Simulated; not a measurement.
# The false plateau in GW convergence: SiO2 (P6_422)

Aim: vary empty bands and screening cutoff apart and together in G0W0 on SiO2 (P6_422).

Calculated with an electronic-structure code; G0W0 on LDA, plane waves, PAW; PAW set soft_1.

Most raw output is cut from this account.

### Step 1. The structure

It takes space group P6_422 (No. 181, hexagonal). The conventional cell has a = 5.061 Å, b = 5.061 Å, c = 5.541 Å, α = 90.00°, β = 90.00°, γ = 120.00°. Nearest to Si lie 4 O at 1.61 Å. Nearest to O lie 2 Si at 1.61 Å. Farther neighbours and most contacts between anions are not listed.

As a file:

```cif
data_structure
_symmetry_space_group_name_H-M 'P 1'
_symmetry_Int_Tables_number 1
_cell_length_a 5.0605
_cell_length_b 5.0605
_cell_length_c 5.5414
_cell_angle_alpha 90.000
_cell_angle_beta 90.000
_cell_angle_gamma 120.000
_cell_volume 122.90
loop_
_atom_site_label
_atom_site_type_symbol
_atom_site_fract_x
_atom_site_fract_y
_atom_site_fract_z
_atom_site_occupancy
Si1 Si 0.00000 0.50000 0.33333 1
Si2 Si 0.50000 0.50000 0.66667 1
Si3 Si 0.50000 0.00000 0.00000 1
O4 O 0.58279 0.79139 0.83333 1
O5 O 0.79139 0.58279 0.50000 1
O6 O 0.79139 0.20861 0.16667 1
O7 O 0.41721 0.20861 0.83333 1
O8 O 0.20861 0.41721 0.50000 1
O9 O 0.20861 0.79139 0.16667 1
```

The cell and positions are those that the Materials Project relaxed with its own functionals (PBE, PBE+U or r2SCAN), kept fixed.

### Step 2. 98 empty bands, screening to 50 eV

G0W0 replaces the xc potential by the self-energy, built once from these orbitals. Only a window of levels is corrected, while the sums run over the empty bands that the input names. This step takes PAW set soft_1 files.

Input file input.yaml:

```yaml
crystal:
  lattice:
    - [5.0605222284, 0.0, 0.0]
    - [-2.5302611142, 4.3825408062, 0.0]
    - [0.0, 0.0, 5.54135331]
  atoms:
    - { symbol: Si, position: [0.0, 0.5, 0.33333333] }
    - { symbol: Si, position: [0.5, 0.5, 0.66666667] }
    - { symbol: Si, position: [0.5, 0.0, 0.0] }
    - { symbol: O, position: [0.58278926, 0.79139463, 0.83333333] }
    - { symbol: O, position: [0.79139463, 0.58278926, 0.5] }
    - { symbol: O, position: [0.79139463, 0.20860537, 0.16666667] }
    - { symbol: O, position: [0.41721074, 0.20860537, 0.83333333] }
    - { symbol: O, position: [0.20860537, 0.41721074, 0.5] }
    - { symbol: O, position: [0.20860537, 0.79139463, 0.16666667] }
kpoints:
  mp_grid: { grid: [6, 6, 2] }
hamiltonian:
  xc: lda
  pseudopotentials: { kind: paw, paw: { folder: soft_1 }, xc_functional: pbe }
scf:
  occupations: { method: fixed }
gw:
  n_empty_bands: 98
  ecut_chi: 50
  qp_bands: [v3, c3]
  qp_kpoints: band_edges
  screening: { model: contour_deformation }
```

Started as:

```
$ dft run input.yaml --threads 2 --pin off --max-ram 92160MiB --backend cuda --events-out ev --progress --plain --runs-dir out --devices 1 --max-vram 13GiB
```

Elapsed: 11 s, on 1 × NVIDIA H100 80GB HBM3 (shared by 6 runs) with 2 threads of AMD EPYC 7R13 (Zen 3), shared host; peak memory 1.1 GiB; 10 s of CPU time.

This step gave:

```yaml
bands_summed: 122
rpa_eps_infinity_on_this_mesh_eigenvalues: 2.314, 2.314, 2.334
plane_waves_in_the_screening_matrix: 85
q_points_in_the_mesh: 72
g0w0_gap_on_the_mesh: 8.270 eV
k_of_the_valence_top: 0, -0.5, 0
k_of_the_conduction_bottom: 0, 0, 0
starting_gap_on_the_mesh: 5.455 eV
z_at_the_valence_top: 0.8155
z_at_the_conduction_bottom: 0.8747
least_direct_g0w0_gap_on_the_computed_points: 8.478 eV
```

The gap on the mesh goes from 5.45 eV to 8.27 eV, a correction of +2.81 eV. Between the two edge states, bare exchange in place of the xc potential would open the gap by 10.48 eV, and correlation takes back 7.66 eV.

### Step 3. 512 empty bands, screening to 50 eV

input.yaml: that of step 2 with these lines changed.

```diff
@@ -23,3 +23,3 @@
 gw:
-  n_empty_bands: 98
+  n_empty_bands: 512
   ecut_chi: 50
```

It took 30 s on 1 × NVIDIA H100 80GB HBM3 (shared by 6 runs) with 2 threads; peak memory 1.6 GiB.

Numbers from this step:

| Quantity | Value |
| --- | --- |
| bands summed | 536 |
| RPA ε∞ on this mesh (eigenvalues) | 2.318, 2.318, 2.338 |
| plane waves in the screening matrix | 85 |
| G0W0 gap on the mesh | 8.230 eV |
| k of the valence top | 0, -0.5, 0 |
| k of the conduction bottom | 0, 0, 0 |
| starting gap on the mesh | 5.455 eV |
| least direct G0W0 gap on the computed points | 8.435 eV |

Against the run with 6×6×2 mesh, 98 empty bands, screening to 50 eV, PAW set soft_1 files, the gap moves by −0.04 eV.

### Step 4. 279 empty bands, screening to 100 eV

Bands and screening cutoff are moved together, since each hides the error of the other.

input.yaml: that of step 3 with these lines changed.

```diff
@@ -23,4 +23,4 @@
 gw:
-  n_empty_bands: 512
-  ecut_chi: 50
+  n_empty_bands: 279
+  ecut_chi: 100
   qp_bands: [v3, c3]
```

Wall time 16 s (1 × NVIDIA H100 80GB HBM3 (shared by 6 runs) with 2 threads); peak memory 1.4 GiB.

The G0W0 gap on the mesh is 8.373 eV.

### Step 5. 1450 empty bands, screening to 100 eV

input.yaml: that of step 4 with these lines changed.

```diff
@@ -23,3 +23,3 @@
 gw:
-  n_empty_bands: 279
+  n_empty_bands: 1450
   ecut_chi: 100
```

It took 2.3 min on 1 × NVIDIA H100 80GB HBM3 (shared by 6 runs) with 2 threads; peak memory 3.5 GiB; 4.1 min of CPU time.

The G0W0 gap on the mesh is 8.417 eV.

### Step 6. 98 empty bands, screening to 150 eV

input.yaml: that of step 5 with these lines changed.

```diff
@@ -23,4 +23,4 @@
 gw:
-  n_empty_bands: 1450
-  ecut_chi: 100
+  n_empty_bands: 98
+  ecut_chi: 150
   qp_bands: [v3, c3]
```

Elapsed: 16 s, on 1 × NVIDIA H100 80GB HBM3 (shared by 6 runs) with 2 threads; peak memory 1.5 GiB.

The G0W0 gap on the mesh is 8.292 eV.

### Step 7. 512 empty bands, screening to 150 eV

input.yaml: that of step 6 with these lines changed.

```diff
@@ -23,3 +23,3 @@
 gw:
-  n_empty_bands: 98
+  n_empty_bands: 512
   ecut_chi: 150
```

The job ended after 36 s (1 × NVIDIA H100 80GB HBM3 (shared by 6 runs) with 2 threads; peak memory 1.9 GiB; 50 s of CPU time).

The G0W0 gap on the mesh is 8.554 eV.

### Step 8. 910 empty bands, screening to 220 eV

input.yaml: that of step 7 with these lines changed.

```diff
@@ -23,4 +23,4 @@
 gw:
-  n_empty_bands: 512
-  ecut_chi: 150
+  n_empty_bands: 910
+  ecut_chi: 220
   qp_bands: [v3, c3]
```

Run time: 1.7 min. Hardware: 1 × NVIDIA H100 80GB HBM3 (shared by 6 runs) with 2 threads; peak memory 3.2 GiB.

The G0W0 gap on the mesh is 8.669 eV.

### Step 9. 279 empty bands, screening to 300 eV

input.yaml: that of step 8 with these lines changed.

```diff
@@ -23,4 +23,4 @@
 gw:
-  n_empty_bands: 910
-  ecut_chi: 220
+  n_empty_bands: 279
+  ecut_chi: 300
   qp_bands: [v3, c3]
```

Elapsed: 24 s, on 1 × NVIDIA H100 80GB HBM3 (shared by 6 runs) with 2 threads; peak memory 4.4 GiB.

The G0W0 gap on the mesh is 8.489 eV.

### Step 10. The grid

Start LDA, 6×6×2 mesh. Times are wall times on 1 × NVIDIA H100 80GB HBM3 (shared by 6 runs) with 2 threads of AMD EPYC 7R13 (Zen 3), shared host, good to a factor of about two.

```
cutoff (eV)  plane waves at q = 0  bands summed  gap (eV)  Σc valence (eV)  Σc conduction (eV)     time
         50                    85           122     8.270             4.45               -3.21     11 s
         50                    85           536     8.230             4.24               -3.46     30 s
        100                   279           303     8.373             4.27               -3.29     16 s
        100                   279          1474     8.417             4.12               -3.40  2.3 min
        150                   527           122     8.292             4.61               -3.03     16 s
        150                   527           536     8.554             4.06               -3.32     36 s
        220                   901           934     8.669             3.89               -3.37  1.7 min
        300                  1461           303     8.489             4.22               -3.22     24 s
```

### Step 11. What came out

```json
{"122 bands, 50 eV": "8.270 eV", "536 bands, 50 eV": "8.230 eV", "303 bands, 100 eV": "8.373 eV", "1474 bands, 100 eV": "8.417 eV", "122 bands, 150 eV": "8.292 eV", "536 bands, 150 eV": "8.554 eV", "934 bands, 220 eV": "8.669 eV", "303 bands, 300 eV": "8.489 eV", "estimated limit along the diagonal": "8.82 eV", "mesh and start": "6×6×2, LDA"}
```

What this shows: At 50 eV, going from 122 to 536 bands moves the gap by −0.04 eV. At 100 eV, going from 303 to 1474 bands moves the gap by +0.04 eV. At 150 eV, going from 122 to 536 bands moves the gap by +0.26 eV. At 122 bands, raising the cutoff from 50 to 150 eV moves it by +0.02 eV. At 536 bands, raising the cutoff from 50 to 150 eV moves it by +0.32 eV. At 303 bands, raising the cutoff from 100 to 300 eV moves it by +0.12 eV. Along the diagonal, where both rise together, the two highest rungs point to 8.82 eV. Gaps are over the mesh's points; an edge off the mesh would be missed. A low cutoff hides what high bands add, so a band series at one cutoff can look settled before the gap is. The 6×6×2 mesh is coarse for this cell (its supercell is 11 Å along the shortest edge). The RPA ε∞ on it, from the LDA start, is 2.28 and 2.30; such meshes misread the long-range screening, most where the gap is narrow.

[Paths, hosts, dates, memory and timing lines, banners, echoed tables and standing remarks are left out of the program output.]

[Logs are printed without paths, hosts, clocks, repeated set-up lines and the standing remarks that a program may print on its own settings, such as how far it seeks lower states.]

[Runs of the session that timed out or met a known fault of the program may be left out.]

[Cells called generated may have been cut or substituted from an entry of the Crystallography Open Database or the Materials Project.]

[Hosts, paths, dates, database ids (printed as entryN), source tags and the programs' standing remarks are cut or masked in the printed files.]
